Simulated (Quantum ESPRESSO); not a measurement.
# InAs (F-43m): converging a phonon run, part 2 of 3

Which settings are enough for the phonons of InAs (F-43m)?

Quantum ESPRESSO 7.5; DFT LDA, scalar-relativistic, plane waves, GBRV ultrasoft pseudopotentials.

So far. Step 5 (Zone-centre response): The acoustic modes at Γ come out as far as 5.9 cm⁻¹ from zero, where they should vanish, a small numerical error. The relaxed cell has a = 6.021 Å (conventional setting).

The database entry behind the starting cell differs from later determinations by our own check (about 0.4 % short), so it need not match the best structure at ambient conditions.

### 6. Zone-centre analysis

A rigid shift of the crystal must cost nothing, but grids and finite bases break this; the acoustic sum rule is imposed before the matrix is diagonalised again.

dynmat.in reads:

```
 &input
    fildyn='g.dyn',
    asr='simple',
    fileig='dynmat.eig',
 /
```

Launch:

```sh
$ dynmat.x -in dynmat.in > dynmat.out
```

The program printed:

```text
[banner, memory and clock lines left out]
Program DYNMAT v.7.5

     Reading Dynamical Matrix from file g.dyn
     ...Force constants read
     ...epsilon and Z* not read (not found on file)
     A direction for q was not specified:TO-LO splitting will be absent

     Polarizability (A^3 units)
     multiply by 1.000000 for Clausius-Mossotti correction
         0.000000    0.000000    0.000000
         0.000000    0.000000    0.000000
         0.000000    0.000000    0.000000

     IR activities are in (D/A)^2/amu units

# mode   [cm-1]    [THz]      IR
    1      0.00    0.0000    0.0000
    2      0.00    0.0000    0.0000
    3      0.00    0.0000    0.0000
    4    217.39    6.5172    0.0000
    5    217.39    6.5172    0.0000
    6    217.39    6.5172    0.0000
```

It took 0.45 s on 1 thread of Arm Neoverse V2, shared host.

Read from the output:

| Quantity | Value |
| --- | --- |
| highest optical zone-centre mode (no LO-TO term) | 217.4 cm⁻¹ |
| lowest optical zone-centre mode | 217.4 cm⁻¹ |

Unit eigenvectors of the mass-weighted matrix after the sum rule; no LO-TO term. Modes at Γ, with each element's share of the kinetic energy:

```
mode  frequency (cm⁻¹)  symmetry  In %  As %
   1               0.0  acoustic    61    39
   2               0.0  acoustic    61    39
   3               0.0  acoustic    61    39
   4             217.4        T2    39    61
   5             217.4        T2    39    61
   6             217.4        T2    39    61
```

Displacements in mode 5 (217.4 cm⁻¹), the largest set to 1:
```
In1  0.00  0.00 -0.65
As2  0.00  0.00  1.00
```

The rule moves no optical mode by more than 0.2 cm⁻¹.

### 7. Ground state, k mesh 4×4×4

The response is a sum over the zone, so the k mesh is scanned at a fixed cell.

scf.in reads:

```
 &control
    calculation='scf',
    prefix='x',
    outdir='./tmp',
    pseudo_dir='./pseudo',
    tprnfor=.true.,
    tstress=.true.,
 /
 &system
    ibrav=2,
    celldm(1)=11.37769479,
    nat=2,
    ntyp=2,
    ecutwfc=50.0,
    ecutrho=400.0,
    occupations='smearing',
    smearing='mv',
    degauss=0.02,
 /
 &electrons
    conv_thr=1.0d-12,
    mixing_beta=0.7,
    electron_maxstep=100,
 /
ATOMIC_SPECIES
 In    114.8180  In.upf
 As     74.9216  As.upf
ATOMIC_POSITIONS crystal
 In     0.000000000   0.000000000   0.000000000
 As     0.250000000   0.250000000   0.250000000
K_POINTS automatic
 4 4 4 0 0 0
```

Launch:

```sh
$ OMP_NUM_THREADS=1 mpirun -n 8 pw.x -nk 8 -in scf.in > scf.out
```

The program printed:

```text
[banners, grids, parts of the stress and lines that vanish by symmetry left out]
[banner, memory and clock lines left out]
Program PWSCF v.7.5

[...]
kinetic-energy cutoff     =      50.0000  Ry
     charge density cutoff     =     400.0000  Ry
     scf convergence threshold =      1.0E-12
[...]
Exchange-correlation= SLA  PZ   NOGX NOGC
                           (   1   1   0   0   0   0   0)
[...]
24 Sym. Ops. (no inversion) found
[...]
number of k points=     8  Marzari-Vanderbilt smearing, width (Ry)=  0.0200
[...]
End of self-consistent calculation
[...]
the Fermi energy is     6.5942 ev
!    total energy              =    -172.94021524 Ry
[...]
convergence has been achieved in  11 iterations
[...]
atom    1 type  1   force =     0.00000000    0.00000000    0.00000000
     atom    2 type  2   force =     0.00000000    0.00000000    0.00000000
     Total force =     0.000000     Total SCF correction =     0.000000
[...]
total   stress  (Ry/bohr**3)                   (kbar)     P=        7.95
[...]
XML data file, charge density, pseudopotentials, collected wavefunctions
```

It took 2.8 s on 8 MPI ranks.

### 8. Zone-centre response, k mesh 4×4×4

It starts from a fresh copy of the ground state of step 7.

ph.in reads:

```
phonons
 &inputph
    prefix='x',
    outdir='./tmp',
    fildyn='s.dyn',
    tr2_ph=1.0d-18,
    alpha_mix(1)=0.4,
    nmix_ph=8,
 /
0.000000000000 0.000000000000 0.000000000000
```

Launch:

```sh
$ OMP_NUM_THREADS=1 mpirun -n 8 ph.x -nk 8 -in ph.in > ph.out
```

The program printed:

```text
[banners, grids, parts of the stress and lines that vanish by symmetry left out]
[banner, memory and clock lines left out]
Program PHONON v.7.5

[...]
Exchange-correlation= PZ
                           (   1   1   0   0   0   0   0)
[...]
kinetic-energy cut-off    =      50.0000  Ry
     charge density cut-off    =     400.0000  Ry
     convergence threshold     =      1.0E-18
[...]
Exchange-correlation= PZ
                           (   1   1   0   0   0   0   0)
[...]
q = (   0.0000000   0.0000000   0.0000000 )
     25 Sym.Ops. (with q -> -q+G )
     G cutoff = 1311.6224  (  49757 G-vectors)     FFT grid: ( 54, 54, 54)
     G cutoff =  655.8112  (  17477 G-vectors)  smooth grid: ( 40, 40, 40)
     number of k points=     8  Marzari-Vanderbilt smearing, width (Ry)=  0.0200
[...]
Mode symmetry, T_d (-43m)  point group:
[...]
Representation #   1 modes #   1   2   3
[...]
End of self-consistent calculation
     Convergence has been achieved
     Representation #   2 modes #   4   5   6
[...]
End of self-consistent calculation
     Convergence has been achieved
[...]
q = (    0.000000000   0.000000000   0.000000000 )
[...]
freq (    1) =      -0.177271 [THz] =      -5.913136 [cm-1]
     freq (    2) =      -0.177271 [THz] =      -5.913136 [cm-1]
     freq (    3) =      -0.177271 [THz] =      -5.913136 [cm-1]
     freq (    4) =       6.378667 [THz] =     212.769430 [cm-1]
     freq (    5) =       6.378667 [THz] =     212.769430 [cm-1]
     freq (    6) =       6.378667 [THz] =     212.769430 [cm-1]
[...]
Mode symmetry, T_d (-43m)  point group:
     freq (   1-   3) =         -5.9  [cm-1]   --> T_2  G_15 P_4   I+R
     freq (   4-   6) =        212.8  [cm-1]   --> T_2  G_15 P_4   I+R
```

It took 36 s on 8 MPI ranks; 4.7 min of CPU time.

### 9. Ground state, k mesh 6×6×6

scf.in, as its differences from that of step 7:

```diff
@@ -31,2 +31,2 @@
 K_POINTS automatic
- 4 4 4 0 0 0
+ 6 6 6 0 0 0
```

Launch:

```sh
$ OMP_NUM_THREADS=1 mpirun -n 8 pw.x -nk 8 -in scf.in > scf.out
```

The program printed:

```text
[banners, grids, parts of the stress and lines that vanish by symmetry left out]
[banner, memory and clock lines left out]
Program PWSCF v.7.5

[...]
kinetic-energy cutoff     =      50.0000  Ry
     charge density cutoff     =     400.0000  Ry
     scf convergence threshold =      1.0E-12
[...]
Exchange-correlation= SLA  PZ   NOGX NOGC
                           (   1   1   0   0   0   0   0)
[...]
24 Sym. Ops. (no inversion) found
[...]
number of k points=    16  Marzari-Vanderbilt smearing, width (Ry)=  0.0200
[...]
End of self-consistent calculation
[...]
the Fermi energy is     6.4198 ev
!    total energy              =    -172.94918242 Ry
[...]
convergence has been achieved in  11 iterations
[...]
atom    1 type  1   force =    -0.00000000    0.00000000   -0.00000000
     atom    2 type  2   force =     0.00000000   -0.00000000    0.00000000
     Total force =     0.000000     Total SCF correction =     0.000000
[...]
total   stress  (Ry/bohr**3)                   (kbar)     P=        2.75
[...]
XML data file, charge density, pseudopotentials, collected wavefunctions
```

It took 3.4 s on 8 MPI ranks; 26 s of CPU time.

### 10. Linear response at Γ, k mesh 6×6×6

It starts from a fresh copy of the ground state of step 9.

ph.in is that of step 8.

Launch:

```sh
$ OMP_NUM_THREADS=1 mpirun -n 8 ph.x -nk 8 -in ph.in > ph.out
```

The program printed:

```text
[banners, grids, parts of the stress and lines that vanish by symmetry left out]
[banner, memory and clock lines left out]
Program PHONON v.7.5

[...]
Exchange-correlation= PZ
                           (   1   1   0   0   0   0   0)
[...]
kinetic-energy cut-off    =      50.0000  Ry
     charge density cut-off    =     400.0000  Ry
     convergence threshold     =      1.0E-18
[...]
Exchange-correlation= PZ
                           (   1   1   0   0   0   0   0)
[...]
q = (   0.0000000   0.0000000   0.0000000 )
     25 Sym.Ops. (with q -> -q+G )
     G cutoff = 1311.6224  (  49757 G-vectors)     FFT grid: ( 54, 54, 54)
     G cutoff =  655.8112  (  17477 G-vectors)  smooth grid: ( 40, 40, 40)
     number of k points=    16  Marzari-Vanderbilt smearing, width (Ry)=  0.0200
[...]
Mode symmetry, T_d (-43m)  point group:
[...]
Representation #   1 modes #   1   2   3
[...]
End of self-consistent calculation
     Convergence has been achieved
     Representation #   2 modes #   4   5   6
[...]
End of self-consistent calculation
     Convergence has been achieved
[...]
q = (    0.000000000   0.000000000   0.000000000 )
[...]
freq (    1) =      -0.179148 [THz] =      -5.975743 [cm-1]
     freq (    2) =      -0.179148 [THz] =      -5.975743 [cm-1]
     freq (    3) =      -0.179148 [THz] =      -5.975743 [cm-1]
     freq (    4) =       6.325826 [THz] =     211.006848 [cm-1]
     freq (    5) =       6.325826 [THz] =     211.006848 [cm-1]
     freq (    6) =       6.325826 [THz] =     211.006848 [cm-1]
[...]
Mode symmetry, T_d (-43m)  point group:
     freq (   1-   3) =         -6.0  [cm-1]   --> T_2  G_15 P_4   I+R
     freq (   4-   6) =        211.0  [cm-1]   --> T_2  G_15 P_4   I+R
```

It took 45 s on 8 MPI ranks.

### 11. Ground state, k mesh 8×8×8

scf.in, as its differences from that of step 9:

```diff
@@ -31,2 +31,2 @@
 K_POINTS automatic
- 6 6 6 0 0 0
+ 8 8 8 0 0 0
```

Launch:

```sh
$ OMP_NUM_THREADS=1 mpirun -n 8 pw.x -nk 8 -in scf.in > scf.out
```

The program printed:

```text
[banners, grids, parts of the stress and lines that vanish by symmetry left out]
[banner, memory and clock lines left out]
Program PWSCF v.7.5

[...]
kinetic-energy cutoff     =      50.0000  Ry
     charge density cutoff     =     400.0000  Ry
     scf convergence threshold =      1.0E-12
[...]
Exchange-correlation= SLA  PZ   NOGX NOGC
                           (   1   1   0   0   0   0   0)
[...]
24 Sym. Ops. (no inversion) found
[...]
number of k points=    29  Marzari-Vanderbilt smearing, width (Ry)=  0.0200
[...]
End of self-consistent calculation
[...]
the Fermi energy is     6.5027 ev
!    total energy              =    -172.95048161 Ry
[...]
convergence has been achieved in  11 iterations
[...]
atom    1 type  1   force =     0.00000000    0.00000000    0.00000000
     atom    2 type  2   force =     0.00000000    0.00000000    0.00000000
     Total force =     0.000000     Total SCF correction =     0.000000
[...]
total   stress  (Ry/bohr**3)                   (kbar)     P=        2.24
[...]
XML data file, charge density, pseudopotentials, collected wavefunctions
```

It took 4.6 s on 8 MPI ranks; 36 s of CPU time.

### 12. Zone-centre response, k mesh 8×8×8

It starts from a fresh copy of the ground state of step 11.

ph.in is that of step 10.

Launch:

```sh
$ OMP_NUM_THREADS=1 mpirun -n 8 ph.x -nk 8 -in ph.in > ph.out
```

The program printed:

```text
[banners, grids, parts of the stress and lines that vanish by symmetry left out]
[banner, memory and clock lines left out]
Program PHONON v.7.5

[...]
Exchange-correlation= PZ
                           (   1   1   0   0   0   0   0)
[...]
kinetic-energy cut-off    =      50.0000  Ry
     charge density cut-off    =     400.0000  Ry
     convergence threshold     =      1.0E-18
[...]
Exchange-correlation= PZ
                           (   1   1   0   0   0   0   0)
[...]
q = (   0.0000000   0.0000000   0.0000000 )
     25 Sym.Ops. (with q -> -q+G )
     G cutoff = 1311.6224  (  49757 G-vectors)     FFT grid: ( 54, 54, 54)
     G cutoff =  655.8112  (  17477 G-vectors)  smooth grid: ( 40, 40, 40)
     number of k points=    29  Marzari-Vanderbilt smearing, width (Ry)=  0.0200
[...]
Mode symmetry, T_d (-43m)  point group:
[...]
Representation #   1 modes #   1   2   3
[...]
End of self-consistent calculation
     Convergence has been achieved
     Representation #   2 modes #   4   5   6
[...]
End of self-consistent calculation
     Convergence has been achieved
[...]
q = (    0.000000000   0.000000000   0.000000000 )
[...]
freq (    1) =      -0.178206 [THz] =      -5.944327 [cm-1]
     freq (    2) =      -0.178206 [THz] =      -5.944327 [cm-1]
     freq (    3) =      -0.178206 [THz] =      -5.944327 [cm-1]
     freq (    4) =       6.382896 [THz] =     212.910507 [cm-1]
     freq (    5) =       6.382896 [THz] =     212.910507 [cm-1]
     freq (    6) =       6.382896 [THz] =     212.910507 [cm-1]
[...]
Mode symmetry, T_d (-43m)  point group:
     freq (   1-   3) =         -5.9  [cm-1]   --> T_2  G_15 P_4   I+R
     freq (   4-   6) =        212.9  [cm-1]   --> T_2  G_15 P_4   I+R
```

The job ended after 63 s (8 MPI ranks; 8.3 min of CPU time).

### 13. Zone-centre response, k mesh 10×10×10

It starts from a fresh copy of the ground state of step 4.

ph.in is that of step 12.

The program printed:

```text
[banners, grids, parts of the stress and lines that vanish by symmetry left out]
[banner, memory and clock lines left out]
Program PHONON v.7.5

[...]
Exchange-correlation= PZ
                           (   1   1   0   0   0   0   0)
[...]
kinetic-energy cut-off    =      50.0000  Ry
     charge density cut-off    =     400.0000  Ry
     convergence threshold     =      1.0E-18
[...]
Exchange-correlation= PZ
                           (   1   1   0   0   0   0   0)
[...]
q = (   0.0000000   0.0000000   0.0000000 )
     25 Sym.Ops. (with q -> -q+G )
     G cutoff = 1311.6224  (  49757 G-vectors)     FFT grid: ( 54, 54, 54)
     G cutoff =  655.8112  (  17477 G-vectors)  smooth grid: ( 40, 40, 40)
     number of k points=    47  Marzari-Vanderbilt smearing, width (Ry)=  0.0200
[...]
Mode symmetry, T_d (-43m)  point group:
[...]
Representation #   1 modes #   1   2   3
[...]
End of self-consistent calculation
     Convergence has been achieved
     Representation #   2 modes #   4   5   6
[...]
End of self-consistent calculation
     Convergence has been achieved
[...]
q = (    0.000000000   0.000000000   0.000000000 )
[...]
freq (    1) =      -0.177416 [THz] =      -5.917956 [cm-1]
     freq (    2) =      -0.177416 [THz] =      -5.917956 [cm-1]
     freq (    3) =      -0.177416 [THz] =      -5.917956 [cm-1]
     freq (    4) =       6.514200 [THz] =     217.290323 [cm-1]
     freq (    5) =       6.514200 [THz] =     217.290323 [cm-1]
     freq (    6) =       6.514200 [THz] =     217.290323 [cm-1]
[...]
Mode symmetry, T_d (-43m)  point group:
     freq (   1-   3) =         -5.9  [cm-1]   --> T_2  G_15 P_4   I+R
     freq (   4-   6) =        217.3  [cm-1]   --> T_2  G_15 P_4   I+R
```

Wall time 80 s (8 MPI ranks); 11 min of CPU time.

The highest optical mode lies at 217.3 cm⁻¹, +4.4 from the run before.

### 14. Ground state, k mesh 12×12×12

scf.in, as its differences from that of step 11:

```diff
@@ -31,2 +31,2 @@
 K_POINTS automatic
- 8 8 8 0 0 0
+ 12 12 12 0 0 0
```

Launch:

```sh
$ OMP_NUM_THREADS=1 mpirun -n 8 pw.x -nk 8 -in scf.in > scf.out
```

The program printed:

```text
[banners, grids, parts of the stress and lines that vanish by symmetry left out]
[banner, memory and clock lines left out]
Program PWSCF v.7.5

[...]
kinetic-energy cutoff     =      50.0000  Ry
     charge density cutoff     =     400.0000  Ry
     scf convergence threshold =      1.0E-12
[...]
Exchange-correlation= SLA  PZ   NOGX NOGC
                           (   1   1   0   0   0   0   0)
[...]
24 Sym. Ops. (no inversion) found
[...]
number of k points=    72  Marzari-Vanderbilt smearing, width (Ry)=  0.0200
[...]
End of self-consistent calculation
[...]
the Fermi energy is     6.9939 ev
[...]
!    total energy              =    -172.94943679 Ry
[...]
convergence has been achieved in  11 iterations
[...]
atom    1 type  1   force =     0.00000000    0.00000000    0.00000000
     atom    2 type  2   force =     0.00000000    0.00000000    0.00000000
     Total force =     0.000000     Total SCF correction =     0.000000
[...]
total   stress  (Ry/bohr**3)                   (kbar)     P=        3.30
[...]
XML data file, charge density, pseudopotentials, collected wavefunctions
```

Run time: 8.1 s. Hardware: 8 MPI ranks; 64 s of CPU time.

### 15. Zone-centre response, k mesh 12×12×12

It starts from a fresh copy of the ground state of step 14.

ph.in is that of step 13.

Launch:

```sh
$ OMP_NUM_THREADS=1 mpirun -n 8 ph.x -nk 8 -in ph.in > ph.out
```

The program printed:

```text
[banners, grids, parts of the stress and lines that vanish by symmetry left out]
[banner, memory and clock lines left out]
Program PHONON v.7.5

[...]
Exchange-correlation= PZ
                           (   1   1   0   0   0   0   0)
[...]
kinetic-energy cut-off    =      50.0000  Ry
     charge density cut-off    =     400.0000  Ry
     convergence threshold     =      1.0E-18
[...]
Exchange-correlation= PZ
                           (   1   1   0   0   0   0   0)
[...]
q = (   0.0000000   0.0000000   0.0000000 )
     25 Sym.Ops. (with q -> -q+G )
     G cutoff = 1311.6224  (  49757 G-vectors)     FFT grid: ( 54, 54, 54)
     G cutoff =  655.8112  (  17477 G-vectors)  smooth grid: ( 40, 40, 40)
     number of k points=    72  Marzari-Vanderbilt smearing, width (Ry)=  0.0200
[...]
Mode symmetry, T_d (-43m)  point group:
[...]
Representation #   1 modes #   1   2   3
[...]
End of self-consistent calculation
     Convergence has been achieved
     Representation #   2 modes #   4   5   6
[...]
End of self-consistent calculation
     Convergence has been achieved
[...]
q = (    0.000000000   0.000000000   0.000000000 )
[...]
freq (    1) =      -0.177723 [THz] =      -5.928215 [cm-1]
     freq (    2) =      -0.177723 [THz] =      -5.928215 [cm-1]
     freq (    3) =      -0.177723 [THz] =      -5.928215 [cm-1]
     freq (    4) =       6.513448 [THz] =     217.265239 [cm-1]
     freq (    5) =       6.513448 [THz] =     217.265239 [cm-1]
     freq (    6) =       6.513448 [THz] =     217.265239 [cm-1]
[...]
Mode symmetry, T_d (-43m)  point group:
     freq (   1-   3) =         -5.9  [cm-1]   --> T_2  G_15 P_4   I+R
     freq (   4-   6) =        217.3  [cm-1]   --> T_2  G_15 P_4   I+R
```

Wall time 1.7 min (8 MPI ranks).

The highest optical mode lies at 217.3 cm⁻¹, -0.0 from the run before.

### 16. Ground state, k mesh 14×14×14

scf.in, as its differences from that of step 14:

```diff
@@ -31,2 +31,2 @@
 K_POINTS automatic
- 12 12 12 0 0 0
+ 14 14 14 0 0 0
```

Launch:

```sh
$ OMP_NUM_THREADS=1 mpirun -n 8 pw.x -nk 8 -in scf.in > scf.out
```

The program printed:

```text
[banners, grids, parts of the stress and lines that vanish by symmetry left out]
[banner, memory and clock lines left out]
Program PWSCF v.7.5

[...]
kinetic-energy cutoff     =      50.0000  Ry
     charge density cutoff     =     400.0000  Ry
     scf convergence threshold =      1.0E-12
[...]
Exchange-correlation= SLA  PZ   NOGX NOGC
                           (   1   1   0   0   0   0   0)
[...]
24 Sym. Ops. (no inversion) found
[...]
number of k points=   104  Marzari-Vanderbilt smearing, width (Ry)=  0.0200
[...]
End of self-consistent calculation
[...]
the Fermi energy is     6.9771 ev
[...]
!    total energy              =    -172.94952345 Ry
[...]
convergence has been achieved in  11 iterations
[...]
atom    1 type  1   force =     0.00000000    0.00000000    0.00000000
     atom    2 type  2   force =     0.00000000    0.00000000    0.00000000
     Total force =     0.000000     Total SCF correction =     0.000000
[...]
total   stress  (Ry/bohr**3)                   (kbar)     P=        3.24
[...]
XML data file, charge density, pseudopotentials, collected wavefunctions
```

The job ended after 10 s (8 MPI ranks; 83 s of CPU time).

### 17. Linear response at Γ, k mesh 14×14×14

It starts from a fresh copy of the ground state of step 16.

ph.in is that of step 15.

Launch:

```sh
$ OMP_NUM_THREADS=1 mpirun -n 8 ph.x -nk 8 -in ph.in > ph.out
```

The program printed:

```text
[banners, grids, parts of the stress and lines that vanish by symmetry left out]
[banner, memory and clock lines left out]
Program PHONON v.7.5

[...]
Exchange-correlation= PZ
                           (   1   1   0   0   0   0   0)
[...]
kinetic-energy cut-off    =      50.0000  Ry
     charge density cut-off    =     400.0000  Ry
     convergence threshold     =      1.0E-18
[...]
Exchange-correlation= PZ
                           (   1   1   0   0   0   0   0)
[...]
q = (   0.0000000   0.0000000   0.0000000 )
     25 Sym.Ops. (with q -> -q+G )
     G cutoff = 1311.6224  (  49757 G-vectors)     FFT grid: ( 54, 54, 54)
     G cutoff =  655.8112  (  17477 G-vectors)  smooth grid: ( 40, 40, 40)
     number of k points=   104  Marzari-Vanderbilt smearing, width (Ry)=  0.0200
[...]
Mode symmetry, T_d (-43m)  point group:
[...]
Representation #   1 modes #   1   2   3
[...]
End of self-consistent calculation
     Convergence has been achieved
     Representation #   2 modes #   4   5   6
[...]
End of self-consistent calculation
     Convergence has been achieved
[...]
q = (    0.000000000   0.000000000   0.000000000 )
[...]
freq (    1) =      -0.178371 [THz] =      -5.949801 [cm-1]
     freq (    2) =      -0.178371 [THz] =      -5.949801 [cm-1]
     freq (    3) =      -0.178371 [THz] =      -5.949801 [cm-1]
     freq (    4) =       6.512969 [THz] =     217.249269 [cm-1]
     freq (    5) =       6.512969 [THz] =     217.249269 [cm-1]
     freq (    6) =       6.512969 [THz] =     217.249269 [cm-1]
[...]
Mode symmetry, T_d (-43m)  point group:
     freq (   1-   3) =         -5.9  [cm-1]   --> T_2  G_15 P_4   I+R
     freq (   4-   6) =        217.2  [cm-1]   --> T_2  G_15 P_4   I+R
```

Run time: 2.3 min. Hardware: 8 MPI ranks.

The highest optical mode lies at 217.2 cm⁻¹, -0.0 from the run before.

[end of part 2 of 3]

[Host names and launcher messages were left out of these logs when they were recorded.]

[Logs are printed without paths, hosts, clocks, repeated set-up lines and the standing remarks that a program may print on its own settings, such as how far it seeks lower states.]

[Hosts, paths, dates, database ids (printed as entryN), source tags and the programs' standing remarks are cut or masked in the printed files.]
